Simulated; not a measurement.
**Charge state +1 of P_i (4-fold void) in BP (F-43m)**

Aim: the structure, spin and electronic states of P_i (4-fold void) in BP (F-43m) with charge +1. The model is a cell of 54 host atoms with 1 P put in.

Calculated with an electronic-structure code; plane-wave PAW DFT, r2SCAN; relaxation and single points of a defect supercell at fixed charge in a uniform background.

## 1. The starting structure

The cell holds 55 atoms: 27 B and 28 P. Cell: a = 9.623 Å, b = 9.623 Å, c = 9.623 Å, α = 60.0°, β = 60.0°, γ = 60.0°. It derives from BP (space group F-43m). Nearest the centre at fractional (0.750, 0.083, 0.750): P55 at 0.00 Å, B41 at 1.96 Å, B5 at 1.96 Å, B37 at 1.96 Å, B47 at 1.96 Å, P52 at 2.27 Å, P36 at 2.27 Å, P54 at 2.27 Å. The cell carries charge +1.

Screening for the image-charge correction: ε∞ = 9.31, ε0 = 9.42, computed on the host (DFPT, PBEsol, on the r2SCAN cell), and a cell off the functional's own equilibrium shifts the ionic part.

The cell's shortest repeat is 9.6 Å.

The total moment is held at 2 μB.

## 2. Relaxation, r2SCAN

Each atom starts 0.05 Å or so off its site in a random direction: a symmetric start keeps its symmetry, and would miss off-centre moves and Jahn–Teller distortions. Forces are taken on a 2×2×2 shifted mesh. The cell holds 1 electron fewer than the neutral one, with a uniform background that keeps it neutral on the whole. The moment is locked at 2 μB to get this spin state; other moments, where tried, are runs of their own.

Input file qp1_M2.relax/input.yaml:

```yaml
crystal:
  lattice:
    - [0.0, 6.80455623, 6.80455623]
    - [6.80455623, 0.0, 6.80455623]
    - [6.80455623, 6.80455623, 0.0]
  atoms:
    - { symbol: B, position: [0.0, 0.0, 0.0] }
    - { symbol: P, position: [0.25, 0.25, 0.25] }
    - { symbol: B, position: [0.0, 0.0, 0.33333333] }
    - { symbol: P, position: [0.25, 0.25, 0.58333333] }
    - { symbol: B, position: [0.0, 0.0, 0.66666667] }
    - { symbol: P, position: [0.25, 0.25, 0.91666667] }
    - { symbol: B, position: [0.0, 0.33333333, 0.0] }
    - { symbol: P, position: [0.25, 0.58333333, 0.25] }
    - { symbol: B, position: [0.0, 0.33333333, 0.33333333] }
    - { symbol: P, position: [0.25, 0.58333333, 0.58333333] }
    - { symbol: B, position: [0.0, 0.33333333, 0.66666667] }
    - { symbol: P, position: [0.25, 0.58333333, 0.91666667] }
    - { symbol: B, position: [0.0, 0.66666667, 0.0] }
    - { symbol: P, position: [0.25, 0.91666667, 0.25] }
    - { symbol: B, position: [0.0, 0.66666667, 0.33333333] }
    - { symbol: P, position: [0.25, 0.91666667, 0.58333333] }
    - { symbol: B, position: [0.0, 0.66666667, 0.66666667] }
    - { symbol: P, position: [0.25, 0.91666667, 0.91666667] }
    - { symbol: B, position: [0.33333333, 0.0, 0.0] }
    - { symbol: P, position: [0.58333333, 0.25, 0.25] }
    - { symbol: B, position: [0.33333333, 0.0, 0.33333333] }
    - { symbol: P, position: [0.58333333, 0.25, 0.58333333] }
    - { symbol: B, position: [0.33333333, 0.0, 0.66666667] }
    - { symbol: P, position: [0.58333333, 0.25, 0.91666667] }
    - { symbol: B, position: [0.33333333, 0.33333333, 0.0] }
    - { symbol: P, position: [0.58333333, 0.58333333, 0.25] }
    - { symbol: B, position: [0.33333333, 0.33333333, 0.33333333] }
    - { symbol: P, position: [0.58333333, 0.58333333, 0.58333333] }
    - { symbol: B, position: [0.33333333, 0.33333333, 0.66666667] }
    - { symbol: P, position: [0.58333333, 0.58333333, 0.91666667] }
    - { symbol: B, position: [0.33333333, 0.66666667, 0.0] }
    - { symbol: P, position: [0.58333333, 0.91666667, 0.25] }
    - { symbol: B, position: [0.33333333, 0.66666667, 0.33333333] }
    - { symbol: P, position: [0.58333333, 0.91666667, 0.58333333] }
    - { symbol: B, position: [0.33333333, 0.66666667, 0.66666667] }
    - { symbol: P, position: [0.58333333, 0.91666667, 0.91666667] }
    - { symbol: B, position: [0.66666667, 0.0, 0.0] }
    - { symbol: P, position: [0.91666667, 0.25, 0.25] }
    - { symbol: B, position: [0.66666667, 0.0, 0.33333333] }
    - { symbol: P, position: [0.91666667, 0.25, 0.58333333] }
    - { symbol: B, position: [0.66666667, 0.0, 0.66666667] }
    - { symbol: P, position: [0.91666667, 0.25, 0.91666667] }
    - { symbol: B, position: [0.66666667, 0.33333333, 0.0] }
    - { symbol: P, position: [0.91666667, 0.58333333, 0.25] }
    - { symbol: B, position: [0.66666667, 0.33333333, 0.33333333] }
    - { symbol: P, position: [0.91666667, 0.58333333, 0.58333333] }
    - { symbol: B, position: [0.66666667, 0.33333333, 0.66666667] }
    - { symbol: P, position: [0.91666667, 0.58333333, 0.91666667] }
    - { symbol: B, position: [0.66666667, 0.66666667, 0.0] }
    - { symbol: P, position: [0.91666667, 0.91666667, 0.25] }
    - { symbol: B, position: [0.66666667, 0.66666667, 0.33333333] }
    - { symbol: P, position: [0.91666667, 0.91666667, 0.58333333] }
    - { symbol: B, position: [0.66666667, 0.66666667, 0.66666667] }
    - { symbol: P, position: [0.91666667, 0.91666667, 0.91666667] }
    - { symbol: P, position: [0.75, 0.083333, 0.75] }
  host:
    repeats: [3, 3, 3]
    atoms:
      - { symbol: B, position: [0.0, 0.0, 0.0] }
      - { symbol: P, position: [0.75, 0.75, 0.75] }
total_charge: 1
basis:
  ecutwfc: 500
  xc_grid: 2
hamiltonian:
  xc: r2scan
  pseudopotentials: { kind: paw, paw: { folder: soft_1 } }
kpoints:
  mp_grid: { grid: [2, 2, 2], shift: [0.5, 0.5, 0.5] }
magnetization:
  spin_polarized: true
  initial_magnetization: 2
  spin_locking: { lock_magnetization: hard }
scf:
  occupations: { method: fixed }
  max_iter: 80
output:
  forces: true
  charged_corrections:
    epsilon: 9.31
    static_epsilon: 9.42
    defect_position: [0.75, 0.083333, 0.75]
relax:
  f_tol: 0.02
  max_steps: 80
  random_displacement: { amplitude: 0.05, seed: 5224 }
checkpoint:
  write: "../qp1_M2.relax.run"
  compress: false
  write_wavefunctions: true
  write_every: 100000
```

Command:

```bash
> dft run input.yaml --threads 4 --pin off --max-ram 7536MiB --backend cpu --events-out ev --progress --plain --runs-dir out
```

Numbers of over 12 decimals in the logs are rounded to 6 here.

The log of the run:

```text
[... repeated set-up lines and file paths are left out, and long positions are rounded to six places ...]
Warning: This run holds its total moment fixed (magnetization.spin_locking.lock_magnetization: hard) and mixes its density by anderson or broyden (scf.mixing.algorithm, typed or taken by auto). [...]
Engine: dft, aarch64-unknown-linux-gnu
Pseudopotentials: kind: paw
Pseudopotential: B, paw, valence charge 3, recommended cutoff 500 eV (meta_gga), soft_1/B.paw
Pseudopotential: P, paw, valence charge 5, recommended cutoff 500 eV (meta_gga), soft_1/P.paw
Functional definition: r2SCAN
  parameter k0 = 0.174
  parameter k1 = 0.065
  parameter a1 = 4.9479
  exchange = r2scan_x(k0 = k0, k1 = k1, a1 = a1)
  correlation = r2scan_c
Crystal: 55 atoms, lattice volume = 630.129 Å³
Basis set: ecut = 500 eV, 16049 PW (Γ), exchange–correlation on 144×144×144 points (8 copies of the dense FFT grid, shifted against one another)
Bands: 166, of which v1, the nominal top of the filled ones, is band 110 counted from 1 (109 counted from 0)
Symmetry: 1 space group operations
k-points: 4 of 8 (time reversal used)
Non-local potential: B, projectors of the file, l = 0: 2, l = 1: 2, l = 2: 1
Non-local potential: P, projectors of the file, l = 0: 2, l = 1: 2, l = 2: 1
PAW form: soft (Blöchl's): semilocal exchange-correlation on the pseudo side does not see the compensation charge
PAW frozen core: B, regenerated for the run's functional (the file was generated under x = pbe(κ = 0.804, μ = 0.219515), c = pbe(β = 0.066725))
PAW frozen core: P, regenerated for the run's functional (the file was generated under x = pbe(κ = 0.804, μ = 0.219515), c = pbe(β = 0.066725))
PAW one-centre angular grid: B, 302 points (default); XC on 223 of its mesh's 2233 points in the sphere
PAW one-centre angular grid: P, 302 points (default); XC on 160 Gauss nodes
Initial density: superposition of atomic densities (chi_scale 0.1, normalization cell)
Starting moments: Σ|m| = 2 μB on 55 of 55 sites
Initial wavefunctions: pseudopotential atomic-orbital guess
Functional: x = r2scan, c = r2scan; τ floored in thin density (d = 2e-4 eV/Å³)
SCF iter   1: F=—  HF=-25516.829320 eV  |F-HF|=—  |Δ(HF+E_count)|=         —  Δρ=4.27e-2 (↑4.20e-2 ↓4.27e-2)  dr2=4.90e1  dr2_τ=1.43e0  dr2_m=3.47e-2  M=2.000 μB ∫|m|=2.000 μB  β_m=1.20  ethr=3.10e-3  ⟨swp⟩=6.9  Hψ=5240  notcnv=0  defer=418
preconditioner: auto → Resta (q_TF=auto, 2.289 Å⁻¹)  ε∞=4.5  [insulator: Δε(μ)=0.021 eV  Ē_g=11.719 eV  n_scr=136 (ndim 8)  ℏωp=21.9 eV  f_vac=0.000  ε∞_Penn≈4.5]
spin=Collinear: Resta preconditioning applied to the charge; magnetization (m = ρ↑ − ρ↓) channel mixes plain (no charge-response kernel on spin).
SCF iter   2: F=—  HF=-25510.273051 eV  |F-HF|=—  |Δ(HF+E_count)|=    6.56e0  Δρ=2.93e-2 (↑2.93e-2 ↓2.93e-2)  dr2=2.21e1  dr2_τ=4.71e-2  dr2_m=1.50e-3  M=2.000 μB ∫|m|=2.019 μB  β_m=1.20  ethr=3.10e-3  ⟨swp⟩=2.4  Hψ=2066  notcnv=0  defer=422  κ⁻¹=1.0e0(r=1)
SCF iter   3: F=—  HF=-25506.931359 eV  |F-HF|=—  |Δ(HF+E_count)|=    3.34e0  Δρ=1.05e-2 (↑1.05e-2 ↓1.05e-2)  dr2=2.60e0  dr2_τ=1.04e-2  dr2_m=6.45e-4  M=2.000 μB ∫|m|=2.069 μB  β_m=1.20  ethr=3.10e-3  ⟨swp⟩=2.4  Hψ=1846  notcnv=0  defer=427  κ⁻¹=6.6e-2(r=2)
SCF iter   4: F=—  HF=-25506.823937 eV  |F-HF|=—  |Δ(HF+E_count)|=   1.07e-1  Δρ=5.10e-3 (↑5.09e-3 ↓5.10e-3)  dr2=6.89e-1  dr2_τ=2.01e-3  dr2_m=1.97e-4  M=2.000 μB ∫|m|=2.061 μB  β_m=1.20  ethr=1.18e-3  ⟨swp⟩=3.0  Hψ=1987  notcnv=0  defer=428  κ⁻¹=7.8e-3(r=3)
SCF iter   5: F=—  HF=-25506.795363 eV  |F-HF|=—  |Δ(HF+E_count)|=   2.86e-2  Δρ=1.03e-3 (↑1.03e-3 ↓1.03e-3)  dr2=2.56e-2  dr2_τ=3.61e-4  dr2_m=2.18e-4  M=2.000 μB ∫|m|=2.039 μB  β_m=1.20  ethr=3.13e-4  ⟨swp⟩=3.6  Hψ=1869  notcnv=0  defer=432  κ⁻¹=2.2e-4(r=4)
SCF iter   6: F=—  HF=-25506.801468 eV  |F-HF|=—  |Δ(HF+E_count)|=   6.11e-3  Δρ=6.03e-4 (↑5.99e-4 ↓6.03e-4)  dr2=4.91e-3  dr2_τ=1.22e-4  dr2_m=3.91e-5  M=2.000 μB ∫|m|=2.049 μB  β_m=1.20  ethr=1.16e-5  ⟨swp⟩=3.4  Hψ=1848  notcnv=0  defer=432  κ⁻¹=9.2e-5(r=5)
SCF iter   7: F=—  HF=-25506.803237 eV  |F-HF|=—  |Δ(HF+E_count)|=   1.77e-3  Δρ=3.70e-4 (↑3.65e-4 ↓3.70e-4)  dr2=1.68e-3  dr2_τ=4.71e-5  dr2_m=3.87e-6  M=2.000 μB ∫|m|=2.048 μB  β_m=1.20  ethr=2.23e-6  ⟨swp⟩=2.5  Hψ=2239  notcnv=0  defer=432  κ⁻¹=2.4e-5(r=6)
SCF iter   8: F=—  HF=-25506.804256 eV  |F-HF|=—  |Δ(HF+E_count)|=   1.02e-3  Δρ=1.03e-4 (↑1.03e-4 ↓1.00e-4)  dr2=1.40e-4  dr2_τ=2.25e-6  dr2_m=4.73e-6  M=2.000 μB ∫|m|=2.046 μB  β_m=1.20  ethr=7.63e-7  ⟨swp⟩=2.0  Hψ=1803  notcnv=0  defer=432  κ⁻¹=4.1e-6(r=7)
SCF iter   9: F=—  HF=-25506.804370 eV  |F-HF|=—  |Δ(HF+E_count)|=   1.14e-4  Δρ=4.11e-5 (↑4.11e-5 ↓3.41e-5)  dr2=3.15e-5  dr2_τ=1.98e-7  dr2_m=7.61e-7  M=2.000 μB ∫|m|=2.047 μB  β_m=1.20  ethr=6.37e-8  ⟨swp⟩=3.0  Hψ=1820  notcnv=0  defer=432  κ⁻¹=9.0e-7(r=8)
SCF iter  10: F=—  HF=-25506.804373 eV  |F-HF|=—  |Δ(HF+E_count)|=   3.09e-6  Δρ=1.90e-5 (↑1.90e-5 ↓1.84e-5)  dr2=8.24e-6  dr2_τ=6.10e-8  dr2_m=9.19e-8  M=2.000 μB ∫|m|=2.047 μB  β_m=1.20  ethr=4.55e-9  ⟨swp⟩=5.9  Hψ=4258  notcnv=0  κ⁻¹=2.6e-7(r=8)
SCF iter  11: F=—  HF=-25506.804372 eV  |F-HF|=—  |Δ(HF+E_count)|=   9.99e-7  Δρ=8.61e-6 (↑5.44e-6 ↓8.61e-6)  dr2=7.71e-7  dr2_τ=2.22e-8  dr2_m=7.83e-8  M=2.000 μB ∫|m|=2.047 μB  β_m=1.20  ethr=3.74e-9  ⟨swp⟩=5.0  Hψ=3633  notcnv=0  κ⁻¹=7.3e-7(r=8)
SCF iter  12: F=—  HF=-25506.804373 eV  |F-HF|=—  |Δ(HF+E_count)|=   6.20e-7  Δρ=3.81e-6 (↑3.09e-6 ↓3.81e-6)  dr2=1.89e-7  dr2_τ=8.05e-9  dr2_m=2.54e-8  M=2.000 μB ∫|m|=2.047 μB  β_m=1.20  ethr=3.51e-10  ⟨swp⟩=4.0  Hψ=3141  notcnv=0  κ⁻¹=3.0e-7(r=8)
SCF iter  13: F=-25506.804373 eV  HF=-25506.804373 eV  |F-HF|=4.91e-8  |Δ(HF+E_count)|=   1.88e-7  Δρ=2.08e-6 (↑2.08e-6 ↓1.84e-6)  dr2=6.19e-8  dr2_τ=4.62e-9  dr2_m=3.68e-9  M=2.000 μB ∫|m|=2.047 μB  ethr=8.58e-11  ⟨swp⟩=4.0  Hψ=3134  notcnv=0
SCF 1 converged in 13 iterations: F = -25506.804373 eV  dr2 = 6.19e-8
  greatest PAW one-centre occupation: 0.858 electrons in one spin orbital (limit 2), on the P atom at site 54 (counted from 0), in its partial waves of l = 0
relax step   1: F+E_penalty+E_count = -25506.80437302 eV  Δ(F+E_penalty+E_count) = +0.000e0 eV  max|allowed force component| = 4.215e0 eV/Å  Δτ_max = 0.0000 Å  (13 SCF iters, dr2 threshold 1.00e-5 eV, accepted)
[... the SCF cycles and remarks between the steps are left out from here to the last step ...]
relax step   2: F+E_penalty+E_count = -25508.93996898 eV  Δ(F+E_penalty+E_count) = -2.136e0 eV  max|allowed force component| = 2.162e0 eV/Å  Δτ_max = 0.0911 Å  (8 SCF iters, dr2 threshold 1.00e-4 eV, accepted)
[...]
SCF iter   2: F=—  HF=-25511.223262 eV  |F-HF|=—  |Δ(HF+E_count)|=   1.15e-4  Δρ=9.04e-5 (↑8.94e-5 ↓9.04e-5)  dr2=1.57e-4  dr2_τ=3.16e-7  dr2_m=5.02e-7  M=2.000 μB ∫|m|=2.142 μB  β_m=1.20  ethr=1.44e-7  ⟨swp⟩=2.4  Hψ=2275  notcnv=0  defer=432  κ⁻¹=1.0e0(r=1)
SCF iter   3: F=—  HF=-25511.223245 eV  |F-HF|=—  |Δ(HF+E_count)|=   1.66e-5  Δρ=4.47e-5 (↑4.46e-5 ↓4.47e-5)  dr2=3.26e-5  dr2_τ=9.20e-8  dr2_m=1.16e-7  M=2.000 μB ∫|m|=2.142 μB  β_m=1.20  ethr=7.11e-8  ⟨swp⟩=2.1  Hψ=1792  notcnv=0  defer=432  κ⁻¹=2.2e-1(r=2)
SCF iter   4: F=—  HF=-25511.223031 eV  |F-HF|=—  |Δ(HF+E_count)|=   2.14e-4  Δρ=1.32e-5 (↑1.32e-5 ↓1.32e-5)  dr2=3.14e-6  dr2_τ=1.09e-8  dr2_m=7.33e-8  M=2.000 μB ∫|m|=2.142 μB  β_m=1.20  ethr=1.48e-8  ⟨swp⟩=2.1  Hψ=1735  notcnv=0  defer=432  κ⁻¹=1.1e-2(r=3)
SCF iter   5: F=—  HF=-25511.223032 eV  |F-HF|=—  |Δ(HF+E_count)|=   6.93e-7  Δρ=5.49e-6 (↑5.49e-6 ↓5.42e-6)  dr2=5.48e-7  dr2_τ=3.87e-9  dr2_m=1.24e-8  M=2.000 μB ∫|m|=2.142 μB  β_m=1.20  ethr=1.43e-9  ⟨swp⟩=2.9  Hψ=1824  notcnv=0  defer=432  κ⁻¹=3.1e-3(r=4)
SCF iter   6: F=—  HF=-25511.223032 eV  |F-HF|=—  |Δ(HF+E_count)|=   1.02e-7  Δρ=2.47e-6 (↑2.39e-6 ↓2.47e-6)  dr2=9.36e-8  dr2_τ=5.84e-10  dr2_m=4.75e-9  M=2.000 μB ∫|m|=2.142 μB  β_m=1.20  ethr=4.55e-11  ⟨swp⟩=2.6  Hψ=4425  notcnv=0  κ⁻¹=6.8e-4(r=5)
SCF iter   7: F=-25511.223032 eV  HF=-25511.223032 eV  |F-HF|=5.18e-9  |Δ(HF+E_count)|=   5.24e-8  Δρ=1.08e-6 (↑1.05e-6 ↓1.08e-6)  dr2=2.25e-8  dr2_τ=1.09e-10  dr2_m=2.16e-10  M=2.000 μB ∫|m|=2.142 μB  ethr=4.26e-11  ⟨swp⟩=4.9  Hψ=3792  notcnv=0
SCF 17 converged in 7 iterations: F = -25511.223032 eV  dr2 = 2.25e-8
relax step  17: F+E_penalty+E_count = -25511.22303204 eV  Δ(F+E_penalty+E_count) = -2.301e-4 eV  max|allowed force component| = 1.342e-2 eV/Å  Δτ_max = 0.0052 Å  (7 SCF iters, accepted)
NSCF: frozen V_eff on 4 k-points
the band table was solved once a step of the walk had ended and its energy, with any forces and stress, was formed, with the checks that follow a solve (7861 applications of the Hamiltonian). They found nothing against the state; [...]
iter 1 solved again at ethr=1.02e-11 eV; its pass at ethr=3.10e-3 eV (dr2=2.25e-8 eV) is discarded
SCF iter   1: F=—  HF=-25511.223032 eV  |F-HF|=—  |Δ(HF+E_count)|=         —  Δρ=1.08e-6 (↑1.05e-6 ↓1.08e-6)  dr2=2.25e-8  dr2_τ=1.09e-10  dr2_m=2.18e-10  M=2.000 μB ∫|m|=2.142 μB  β_m=1.20  ethr=1.02e-11  ⟨swp⟩=1.0  Hψ=3688  notcnv=0
SCF iter   2: F=-25511.223032 eV  HF=-25511.223032 eV  |F-HF|=4.14e-9  |Δ(HF+E_count)|=   4.29e-9  Δρ=7.94e-7 (↑7.86e-7 ↓7.94e-7)  dr2=1.19e-8  dr2_τ=4.47e-11  dr2_m=1.42e-11  M=2.000 μB ∫|m|=2.142 μB  ethr=1.02e-11  ⟨swp⟩=3.0  Hψ=2313  notcnv=0
SCF 18 converged in 2 iterations: F = -25511.223032 eV  dr2 = 1.19e-8
NSCF: frozen V_eff on 4 k-points
the band table was solved once a step of the walk had ended and its energy, with any forces and stress, was formed, with the checks that follow a solve (4931 applications of the Hamiltonian). They found nothing against the state; [...]
SCF converged after 2 iterations
Stability not checked: this state was not tested for a lower state beside it, because the mixer in use, unlike msr1, does not test its closes by its own steps (another_mixer; see scf.mixing.algorithm and scf.lower_state_search)
Magnetization: 2.0000 μB (111.0000 up, 109.0000 down)
Absolute magnetization: 2.1460 μB (∫|ρ↑−ρ↓|, with the PAW one-centre terms)
Spin contamination: 0.0133 ħ² per cell (⟨S²⟩ above its minimum at these occupations)
Per-site moments (μB) at R_I (Å): [(0.00416136, 0.807903), (0.013606, 0.782636), (0.000423381, 0.808305), [... 52 left out ...]
Free energy (F): -25511.223032 eV
Harris-Foulkes:  -25511.223032 eV  (|F-HF|=4.14e-9)
Internal energy: -25511.223032 eV  (E = F + TS)
E sigma→0 (E₀):  -25511.223032 eV
Fermi energy:    9.744813 (↑ 9.744813, ↓ 9.238532) eV
--- Per-component energies (eV) ---
  E_band       = 573.092564
  E_kinetic    = 3347.908502
  E_local      = -1659.946957  (includes V_loc(G=0)·N_el)
  E_nonlocal   = 1082.903952
  E_hartree    = 480.547435
  E_xc         = -2810.251015
  E_vxc        = -3011.073610  (∫ρ·V_xc dr)
  E_paw        = -17998.831222  (= ΣΔE_a)
  E_vpaw       = -284.567273  (= ΣTr[D̂ρ^β])
  E_aug_tail   = 0.000007  (compensation charges beyond the density's cutoff)
  E_vtau       = 136.773012  (kinetic-family band-sum trace: ∫τ·v_τ [+ j·A + Jᵃ·Aᵃ] dr)
  E_ewald      = -7950.512212
  E_core_change = -3.041523  (= ΣΔE_core)
  E_smearing   = -0.000000  (= −TS)
  E_closure    = 0.000000  (closes the sum)
  E_deformation_potential = 16.632637  (in the stress; not in F)
  Σ components = -25511.223032   (vs F -25511.223032, Δ=0.00e0)
--- Forces (eV/Å), atoms counted from 1 ---
  atom   1  B      0.00465803    -0.00260280    -0.00205803
  atom   2  P      0.00412915    -0.01169592    -0.00640215
  [... 2 atoms left out ...]
  atom   5  B      0.00228685    -0.00229498     0.00034292
  [... 16 atoms left out ...]
  atom  22  P     -0.00025653    -0.00053918    -0.00145512
  [... 1 atom left out ...]
  atom  24  P     -0.00381787    -0.00149694     0.00548312
  [... 11 atoms left out ...]
  atom  36  P     -0.00494340     0.01342451    -0.00747327
  atom  37  B      0.00308674    -0.01061167    -0.01026288
  [... 3 atoms left out ...]
  atom  41  B      0.00362433    -0.00058302     0.00059448
  [... 5 atoms left out ...]
  atom  47  B     -0.00090512     0.00984270     0.00045106
  [... 4 atoms left out ...]
  atom  52  P     -0.00082937     0.00068367    -0.00025815
  [... 1 atom left out ...]
  atom  54  P      0.00020378     0.00040152     0.00619149
  atom  55  P     -0.00124003     0.00283523     0.00952128
  max |Σ_I F_I| component: 1.33e-3 eV/Å
--- Charged-cell corrections in eV (Makov–Payne, q = +1.000 e, ε = 9.420) ---
  F (periodic)     = -25511.223032  (uncorrected; the corrections below are reported, never added to it)
  E_corr1          = +0.257494  (monopole, q²α_M/2εL)
  F Makov-Payne    = -25510.965538  (F + E_corr1; no measured alignment; for a localised charge, not one spread in a band: unchecked)
  no potential alignment in this run, which stands beside a crystal: run the host's input off dft write-host-input, and read the two finished runs by dft place-levels (neither reads a slab, a wire or a sheet, whose cell leaves a vacuum)
--- Band table (eV; the first three rows and the last of 8) ---
  k-point 0 ↑: bands = ["-7.2404", "-6.1872", "-5.6442", "-5.2961", [... 158 left out ...] "16.4490", "16.5526", "16.7408", "16.8341"]
  k-point 1 ↑: bands = ["-7.0982", "-6.2906", "-5.9612", "-5.4977", [... 158 left out ...] "15.9147", "15.9779", "16.0414", "16.0923"]
  [... further k-points left out ...]
--- Relaxed structure (17 steps of the walk, 17 accepted, 0 SCFs on fresh bases) ---
  F+E_penalty+E_count = -25511.22303204 eV   max|allowed force component| = 1.342e-2 eV/Å
  atoms:
    - { symbol: B, position: [0.001888, -0.002770, -0.003221] }
    - { symbol: P, position: [0.238450, 0.250742, 0.259462] }
    [... 2 atoms left out ...]
    - { symbol: B, position: [0.007430, -0.005278, 0.660325] }
    [... 16 atoms left out ...]
    - { symbol: P, position: [0.588835, 0.247530, 0.568032] }
    [... 1 atom left out ...]
    - { symbol: P, position: [0.519547, 0.281145, 1.017111] }
    [... 11 atoms left out ...]
    - { symbol: P, position: [0.589726, 0.899694, 0.912128] }
    - { symbol: B, position: [0.690432, -0.038047, -0.006132] }
    [... 3 atoms left out ...]
    - { symbol: B, position: [0.672760, -0.006043, 0.659837] }
    [... 5 atoms left out ...]
    - { symbol: B, position: [0.685590, 0.335811, 0.629926] }
    [... 4 atoms left out ...]
    - { symbol: P, position: [0.922321, 0.912169, 0.577944] }
    [... 1 atom left out ...]
    - { symbol: P, position: [0.930293, 0.905751, 0.910069] }
    - { symbol: P, position: [0.622277, 0.179791, 0.840453] }
```

Elapsed: 17 min, on 4 threads of Arm Neoverse V1, shared host; peak memory 3.5 GiB; 68 min of CPU time.

(Continued in part 2 of 2.)

[Logs are printed without paths, hosts, clocks, repeated set-up lines and the standing remarks that a program may print on its own settings, such as how far it seeks lower states.]

[Hosts, paths, dates, database ids (printed as entryN), source tags and the programs' standing remarks are cut or masked in the printed files.]

[A defect's name tells the site on which it was built; relaxed atoms can leave that site.]

[For some hosts the program warned that the k-mesh of the response run may be too coarse for force constants and the static dielectric constant; such warnings are not shown here.]
